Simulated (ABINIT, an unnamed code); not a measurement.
## B2O3 (Cmc2_1): changed settings of a GW run in ABINIT

A base run on B2O3 (Cmc2_1), then changed inputs.

Main program and level: ABINIT 10.8.3; LDA and many-body steps on it, plane waves.

This is a report of a sequence of runs, with most program output left out.

### Step 1. The structure

It takes space group Cmc2_1 (No. 36, orthorhombic). The conventional cell has a = 7.817 Å, b = 4.618 Å, c = 4.133 Å, α = 90.00°, β = 90.00°, γ = 90.00°. Nearest to B lie 4 O at 1.38 to 1.51 Å. Nearest to O lie 2 B at 1.38 Å. Nearest to O lie 3 B at 1.50 to 1.51 Å. Farther neighbours and most contacts between anions are not listed.

The cell and positions are those that the Materials Project relaxed with its own functionals (PBE, PBE+U or r2SCAN), kept fixed.

### Step 2. Screening, 3×3×2 mesh, 73 bands, screening to 114.3 eV

This step: ABINIT 10.8.3; RPA screening on LDA, plane waves, norm-conserving pseudopotentials.

The RPA dielectric matrix is built and inverted for each q.

Input file run.abi:

```
acell 3*1.0 Angstrom
rprim 
  3.908652957500 -2.309224812200 0.000000000000
  3.908652957500 2.309224812200 0.000000000000
  0.000000000000 0.000000000000 4.133428500000
ntypat 2
znucl 5 8
natom 10
typat 1 1 1 1 2 2 2 2 2 2
xred 
  0.324448730000 0.005559930000 0.432205470000
  0.675551270000 0.994440070000 0.932205470000
  0.005559930000 0.324448730000 0.932205470000
  0.994440070000 0.675551270000 0.432205470000
  0.245118930000 0.754881070000 0.499814370000
  0.754881070000 0.245118930000 0.999814370000
  0.660523020000 0.921122190000 0.581586350000
  0.339476980000 0.078877810000 0.081586350000
  0.921122190000 0.660523020000 0.081586350000
  0.078877810000 0.339476980000 0.581586350000
pp_dirpath "pseudos"
pseudos "B.upf, O.upf"
ecut 36
ngkpt 3 3 2
nshiftk 1
shiftk 0 0 0
kptopt 1
chksymbreak 0
istwfk *1
occopt 1
irdwfk 1
optdriver 3
nband 73
ecuteps 4.2
inclvkb 2
awtr 1
symchi 1
indata_prefix "in"
outdata_prefix "out"
tmpdata_prefix "tmp"
```

Started as:

```console
$ OMP_NUM_THREADS=1 mpirun -n 4 abinit run.abi > log
```

The job ended after 43 s (4 MPI ranks of Intel Xeon 6975P-C (Granite Rapids), shared host; peak memory 1.1 GiB; 2.9 min of CPU time).

Numbers from this step:

```yaml
eps_infinity_with_local_fields_on_this_mesh_along_the_program_s_q_direction: 2.918
the_same_without_local_fields: 3.061
plasma_frequency: 29.78 eV
plane_waves_in_the_screening_matrix: 201
```

Local fields lower ε∞ by 5 %. On a Γ-centred mesh this coarse the value itself is usually too large, while a short band sum pulls it down.

### Step 3. Base

The self-energy is evaluated for the states that the input lists, and the levels follow from it, in one-shot runs by the linearised quasiparticle equation.

This step: G0W0 on LDA, plane waves, norm-conserving pseudopotentials.

Changes to run.abi since step 2:

```diff
@@ -31,8 +31,17 @@
 irdwfk 1
-optdriver 3
+optdriver 4
 nband 73
+gwcalctyp 0
+ecutsigx 36
+symsigma 1
+nkptgw 2
+kptgw 
+  0.0000000000 0.0000000000 0.5000000000
+  0.0000000000 0.0000000000 0.0000000000
+bdgw 
+  23 26
+  23 26
 ecuteps 4.2
-inclvkb 2
-awtr 1
-symchi 1
+irdscr 1
+ppmodel 1
 indata_prefix "in"
```

It took 5.8 s on 4 MPI ranks; peak memory 1 GiB.

Numbers from this step:

```
G0W0 gap on the points computed              : 11.30 eV
starting gap on the mesh                     : 8.480 eV
k of the valence top                         : 0, 0, 0.5
k of the conduction bottom                   : 0, 0, 0
Z at the valence top                         : 0.826
Z at the conduction bottom                   : 0.87
least direct G0W0 gap on the computed points : 11.53 eV
```

The gap on the mesh goes from 8.48 eV to 11.30 eV, a correction of +2.82 eV.

### Step 4. Broadening of the poles

Changes to run.abi since step 3:

```diff
@@ -46,2 +46,3 @@
 ppmodel 1
+zcut 0.5 eV
 indata_prefix "in"
```

Elapsed: 7.5 s, on 4 MPI ranks; peak memory 0.8 GiB.

This step gave:

| Item | Value |
| --- | --- |
| G0W0 gap on the points computed | 11.30 eV |
| starting gap on the mesh | 8.480 eV |
| k of the valence top | 0, 0, 0.5 |
| k of the conduction bottom | 0, 0, 0 |
| Z at the valence top | 0.826 |
| Z at the conduction bottom | 0.87 |
| least direct G0W0 gap on the computed points | 11.53 eV |

Against G0W0 in ABINIT (3×3×2 mesh, 73 bands, screening to 114.3 eV, Godby-Needs plasmon pole), the gap moves by +0.000 eV.

### Step 5. Side by side

Times are wall times on 4 MPI ranks of Intel Xeon 6975P-C (Granite Rapids), shared host, good to a factor of about two. A run's time includes the screening step that it read.

```tsv
run	mesh	bands	screening cutoff (eV)	DFT gap (eV)	gap on the mesh (eV)	direct (eV)	ε∞ used	time
base	3×3×2	73	114.3	8.480	11.305	11.530	2.92	49 s
broadening of the poles	3×3×2	73	114.3	8.480	11.305	11.530	2.92	51 s
```

### Step 6. Summary of results

```
base                    : 11.305 eV
broadening of the poles : 11.305 eV
known limits            : not at the basis limit; coarse k mesh
```

In words: Broadening of the poles: no change against base (keys changed: zcut). Bands and cutoff are finite, so the gap is not at the basis limit. The miss can reach some tenths of an eV and take either sign; the mesh is an error of its own. In the G0W0 runs levels were corrected at 2 k points alone, so a gap called «on the mesh» is the least over those, and an edge elsewhere would be missed. The 3×3×2 mesh is coarse for this cell, which bears on the long-range parts of exchange and screening.

[Paths, hosts, dates, memory and timing lines, banners, echoed tables and standing remarks are left out of the program output.]

[Logs are printed without paths, hosts, clocks, repeated set-up lines and the standing remarks that a program may print on its own settings, such as how far it seeks lower states.]

[Runs of the session that timed out or met a known fault of the program may be left out.]

[Hosts, paths, dates, database ids (printed as entryN), source tags and the programs' standing remarks are cut or masked in the printed files.]

[G0W0 gaps are taken among the corrected bands and points alone; a level outside them can change the order at an edge.]

[Where the unnamed code stands beside ABINIT at settings called matched, ABINIT's density can come from a denser mesh and the files from another edition; pairs whose starting gaps differed by over 0.03 eV were left out, so agreement reads better than it is.]
